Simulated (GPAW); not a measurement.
**Cost against accuracy in the optics of TiB2**

How far do the settings move the optical read-outs of TiB2?

Main program and level: GPAW 26.7.0; DFT, PBE, plane-wave PAW (GPAW data sets), scalar-relativistic, RPA, optical limit.

This is a report of a sequence of runs, with most program output left out.

### 1. Set-up

It takes space group P6/mmm (No. 191, hexagonal). Conventional cell: a = 3.029 Å, b = 3.029 Å, c = 3.228 Å, α = 90.00°, β = 90.00°, γ = 120.00°. Nearest to Ti lie 12 B at 2.38 Å. B has 3 B at 1.75 Å and 6 Ti at 2.38 Å nearest. Farther neighbours are not listed.

### 2. Ground state

The self-consistent density comes first; it also tells whether there is a gap, which decides the occupations and the need for a Drude term.

This step: DFT, PBE, plane-wave PAW (GPAW data sets), scalar-relativistic, ground state (GPAW 26.7.0).

File gs.py:

```python
from ase import Atoms
from ase.dft.bandgap import bandgap
from gpaw import GPAW, PW, FermiDirac

atoms = Atoms(['Ti', 'B', 'B'],
              cell=[[3.029199999975, 0.000000000000, 0.000000000000],
                    [-1.514599999987, 2.623364153122, 0.000000000000],
                    [0.000000000000, 0.000000000000, 3.228400000000]],
              scaled_positions=[[0.000000000000, 0.000000000000, 0.000000000000],
                                [0.666666666667, 0.333333333333, 0.500000000000],
                                [0.333333333333, 0.666666666667, 0.500000000000]],
              pbc=[True, True, True])
atoms.calc = GPAW(mode=PW(400), xc='PBE', kpts={'size': (9, 9, 7), 'gamma': True},
                  occupations=FermiDirac(0.05), maxiter=150, txt='gs.txt')
print('energy (eV)', atoms.get_potential_energy())
print('Fermi level (eV)', atoms.calc.get_fermi_level())
print('valence electrons', atoms.calc.get_number_of_electrons())
print('gap (eV)', bandgap(atoms.calc, output=None)[0])
print('direct gap (eV)', bandgap(atoms.calc, direct=True, output=None)[0])
atoms.calc.write('gs.gpw')
```

On the command line:

```bash
OMP_NUM_THREADS=1 python gs.py
```

Run time: 7.7 s. Hardware: 1 thread of Arm Neoverse V1, shared host; peak memory 0.13 GiB.

Read-outs, printed or worked out from the files:

```
energy       : -23.13 eV
Fermi energy : 11.51 eV
electrons    : 18
```

There are states at the Fermi level within the smearing, so the occupations stay smeared and the carriers get a Drude term.

### 3. Bands for the response

The response needs many more empty bands than the density does.

This step: DFT, PBE, plane-wave PAW (GPAW data sets), scalar-relativistic, bands at fixed density (GPAW 26.7.0).

File nscf.py:

```python
from ase.dft.bandgap import bandgap
from gpaw import GPAW, FermiDirac

calc = GPAW('gs.gpw').fixed_density(kpts={'size': (18, 18, 18), 'gamma': True}, nbands=31, convergence={'bands': 25},
                                    occupations=FermiDirac(0.05), txt='nscf.txt')
print('gap (eV)', bandgap(calc, output=None)[0])
print('direct gap (eV)', bandgap(calc, direct=True, output=None)[0])
print('top band over the Fermi level (eV)', min(calc.get_eigenvalues(kpt=k)[24] for k in range(len(calc.get_ibz_k_points()))) - calc.get_fermi_level())
calc.write('full.gpw', mode='all')
```

On the command line:

```bash
OMP_NUM_THREADS=1 python nscf.py
```

It took 67 s on 1 thread; peak memory 0.27 GiB.

### 4. Dielectric function, RPA

Local fields let the induced charge screen the field inside the cell, which as a rule lowers ε, most along directions where the density is uneven.

This step: DFT, PBE, plane-wave PAW (GPAW data sets), scalar-relativistic, RPA, optical limit (GPAW 26.7.0).

File df.py:

```python
from gpaw.response.df import DielectricFunction

df = DielectricFunction('full.gpw', frequencies={'type': 'nonlinear', 'domega0': 0.03, 'omega2': 8},
                        ecut=80,
                        eta=0.1,
                        nbands=25,
                        rate=0.1,
                        txt='df.txt')
for direction in ['x', 'z']:
    df.get_dielectric_function(xc='RPA', direction=direction, filename=f'df_{direction}.csv')
```

On the command line:

```bash
OMP_NUM_THREADS=1 python df.py
```

Wall time 22 s (1 thread); peak memory 0.3 GiB.

The Im ε has structure finer than the step of the table below, so its rows give means over 1 eV, whole bins alone (the curve runs from 0.305 to 19.9 eV). Peaks (eV: height): E ∥ z 0.6: 45.6.

Sum at mesh points, not converged in k. The Im ε by photon energy; means over each step:

```tsv
photon energy (eV)	E ∥ x	E ∥ z
1	36.4	33.1
2	20.3	22.2
3	12.2	13.8
4	9.04	11.0
5	6.43	10.4
6	6.99	7.63
7	6.05	6.33
8	7.60	9.68
9	5.62	4.61
10	5.43	2.50
11	4.92	2.99
12	4.83	3.13
13	2.95	2.29
14	2.12	1.43
15	1.54	1.18
16	1.19	0.974
17	0.883	0.763
18	0.705	0.695
19	0.620	0.729
```

### 5. Tetrahedron sum

Another way to do the sum over the zone.

df.py: that of step 4 with these lines changed.

```diff
@@ -6,5 +6,6 @@
                         nbands=25,
+                        integrationmode='tetrahedron integration',
                         rate=0.1,
                         txt='df.txt')
-for direction in ['x', 'z']:
+for direction in ['x']:
     df.get_dielectric_function(xc='RPA', direction=direction, filename=f'df_{direction}.csv')
```

On the command line:

```bash
OMP_NUM_THREADS=1 python df.py
```

Wall time 20 s (1 thread); peak memory 0.31 GiB.

The tetrahedron sum gives smoother curves; where it departs from the point sum, at least one of the two isn't converged on this mesh.

The runs together. The Im ε by photon energy; read off at these points:

```tsv
photon energy (eV)	base run	tetrahedron sum
0.50	44.4	48.8
0.88	45.6	56.2
0.91	45.9	56.1
1.00	43.2	55.2
1.50	26.2	40.3
2.00	19.6	25.6
2.50	14.9	17.0
3.00	12.4	12.5
3.50	9.90	10.5
4.00	9.13	7.87
4.50	7.55	5.71
5.00	5.76	5.08
5.50	6.50	5.60
6.00	7.17	6.61
6.50	6.37	6.16
7.00	6.28	6.23
7.50	6.86	7.14
8.00	7.78	8.76
8.50	7.11	7.92
9.00	5.52	4.62
9.50	5.57	3.59
10.00	5.46	3.99
10.50	4.99	3.98
11.00	4.81	4.00
11.50	5.42	3.94
12.00	4.68	4.51
12.50	3.46	4.44
13.00	3.21	3.55
13.50	2.19	3.10
14.00	2.18	2.62
14.50	1.92	2.27
15.00	1.42	1.83
15.50	1.34	1.42
16.00	1.29	1.20
16.50	0.893	0.998
17.00	0.895	0.873
17.50	0.863	0.764
18.00	0.678	0.720
18.50	0.613	0.672
19.00	0.593	0.650
19.50	0.637	0.620
```

### 6. Carrier damping, 0.01 eV

The Drude term's damping is changed.

df.py: that of step 5 with these lines changed.

```diff
@@ -6,4 +6,3 @@
                         nbands=25,
-                        integrationmode='tetrahedron integration',
-                        rate=0.1,
+                        rate=0.01,
                         txt='df.txt')
```

On the command line:

```bash
OMP_NUM_THREADS=1 python df.py
```

The job ended after 21 s (1 thread; peak memory 0.3 GiB).

The Im ε has structure finer than the step of the table below, so its rows give means over 0.5 eV, whole bins alone (the curve runs from 0.305 to 19.9 eV). Peaks (eV: height): carrier damping, 0.01 eV 0.91: 43.7.

The runs together. Im ε against photon energy; means over each step:

```tsv
photon energy (eV)	base run	carrier damping, 0.01 eV
1.0	39.8	37.9
1.5	25.1	24.5
2.0	19.7	19.5
2.5	14.8	14.7
3.0	12.3	12.3
3.5	10.3	10.3
4.0	9.11	9.08
4.5	7.64	7.62
5.0	6.22	6.21
5.5	6.63	6.62
6.0	7.15	7.14
6.5	6.28	6.27
7.0	6.13	6.13
7.5	6.67	6.67
8.0	7.81	7.80
8.5	6.98	6.98
9.0	5.45	5.44
9.5	5.47	5.47
10.0	5.41	5.41
10.5	5.00	5.00
11.0	4.87	4.87
11.5	5.32	5.32
12.0	4.91	4.90
12.5	3.58	3.58
13.0	3.08	3.08
13.5	2.31	2.31
14.0	2.17	2.17
14.5	1.91	1.90
15.0	1.48	1.48
15.5	1.32	1.32
16.0	1.23	1.23
16.5	0.915	0.915
17.0	0.892	0.891
17.5	0.843	0.843
18.0	0.687	0.687
18.5	0.614	0.614
19.0	0.606	0.606
19.5	0.637	0.637
```

### 7. ALDA kernel

ALDA on top of RPA lets exchange and correlation respond too.

This step: DFT, PBE, plane-wave PAW (GPAW data sets), scalar-relativistic, linear-response TDDFT with the ALDA kernel, optical limit (GPAW 26.7.0).

File df.py:

```python
from gpaw.response.df import DielectricFunction

df = DielectricFunction('full.gpw', frequencies={'type': 'nonlinear', 'domega0': 0.03, 'omega2': 8},
                        ecut=80,
                        eta=0.1,
                        nbands=25,
                        rate=0.1,
                        txt='df.txt')
for direction in ['x']:
    df.get_dielectric_function(xc='ALDA', direction=direction, filename=f'df_{direction}.csv')
```

On the command line:

```bash
OMP_NUM_THREADS=1 python df.py
```

The job ended after 23 s (1 thread; peak memory 0.53 GiB).

The runs together. Im ε against photon energy; read off at these points:

```tsv
photon energy (eV)	base run	ALDA kernel
0.50	44.4	44.5
0.91	45.9	46.0
1.00	43.2	43.4
1.50	26.2	26.4
2.00	19.6	19.8
2.50	14.9	15.1
3.00	12.4	12.6
3.50	9.90	10.1
4.00	9.13	9.31
4.50	7.55	7.75
5.00	5.76	5.96
5.50	6.50	6.78
6.00	7.17	7.49
6.50	6.37	6.56
7.00	6.28	6.48
7.50	6.86	7.06
8.00	7.78	7.97
8.50	7.11	7.07
9.00	5.52	5.60
9.50	5.57	5.83
10.00	5.46	5.68
10.50	4.99	5.21
11.00	4.81	5.07
11.50	5.42	5.75
12.00	4.68	4.73
12.50	3.46	3.40
13.00	3.21	3.14
13.50	2.19	2.16
14.00	2.18	2.16
14.50	1.92	1.88
15.00	1.42	1.37
15.50	1.34	1.30
16.00	1.29	1.23
16.50	0.893	0.852
17.00	0.895	0.874
17.50	0.863	0.815
18.00	0.678	0.640
18.50	0.613	0.582
19.00	0.593	0.576
19.50	0.637	0.588
```

### 8. Fewer bands

How many empty bands does the window need?

This step: DFT, PBE, plane-wave PAW (GPAW data sets), scalar-relativistic, RPA, optical limit (GPAW 26.7.0).

File df.py:

```python
from gpaw.response.df import DielectricFunction

df = DielectricFunction('full.gpw', frequencies={'type': 'nonlinear', 'domega0': 0.03, 'omega2': 8},
                        ecut=80,
                        eta=0.1,
                        nbands=14,
                        rate=0.1,
                        txt='df.txt')
for direction in ['x']:
    df.get_dielectric_function(xc='RPA', direction=direction, filename=f'df_{direction}.csv')
```

On the command line:

```bash
OMP_NUM_THREADS=1 python df.py
```

Elapsed: 15 s, on 1 thread; peak memory 0.29 GiB.

The runs together. The Im ε by photon energy; read off at these points:

```tsv
photon energy (eV)	base run	fewer bands
0.50	44.4	44.4
0.91	45.9	45.9
1.00	43.2	43.2
1.50	26.2	26.2
2.00	19.6	19.6
2.50	14.9	14.9
3.00	12.4	12.4
3.50	9.90	9.92
4.00	9.13	9.15
4.50	7.55	7.58
5.00	5.76	5.79
5.50	6.50	6.55
6.00	7.17	7.24
6.50	6.37	6.45
7.00	6.28	6.35
7.50	6.86	6.89
8.00	7.78	7.73
8.50	7.11	6.91
9.00	5.52	4.44
9.50	5.57	4.15
10.00	5.46	3.65
10.50	4.99	2.25
11.00	4.81	1.44
11.50	5.42	1.08
12.00	4.68	0.676
12.50	3.46	0.494
13.00	3.21	0.387
13.50	2.19	-
14.00	2.18	-
14.50	1.92	-
15.00	1.42	-
15.50	1.34	-
16.00	1.29	-
16.50	0.893	-
17.00	0.895	-
17.50	0.863	-
18.00	0.678	-
18.50	0.613	-
19.00	0.593	-
19.50	0.637	-
```

### 9. Results

What this shows: The carriers' damping of 0.1 eV is typed, not computed; it shapes the response at the lowest energies. In this version of GPAW the matrix elements of the optical limit are incomplete, which can lower ε − 1 by up to a tenth where first-row anions or d states rule, and shift it by more in d metals. GPAW's carrier term has the form −ωp²/(ω + i·rate)², which damps like twice the rate and fails at low energy, so the curves leave the lowest energies out. In the base run the sum runs over mesh points 0.13 Å⁻¹ apart with no interpolation, so peaks are partly noise of the mesh, and the Drude plasma energy, a sum over the Fermi surface, isn't converged.

[Machine, clock and banner lines and Python warnings are left out of the logs.]

[Logs are printed without paths, hosts, clocks, repeated set-up lines and the standing remarks that a program may print on its own settings, such as how far it seeks lower states.]

[Hosts, paths, dates, database ids (printed as entryN), source tags and the programs' standing remarks are cut or masked in the printed files.]
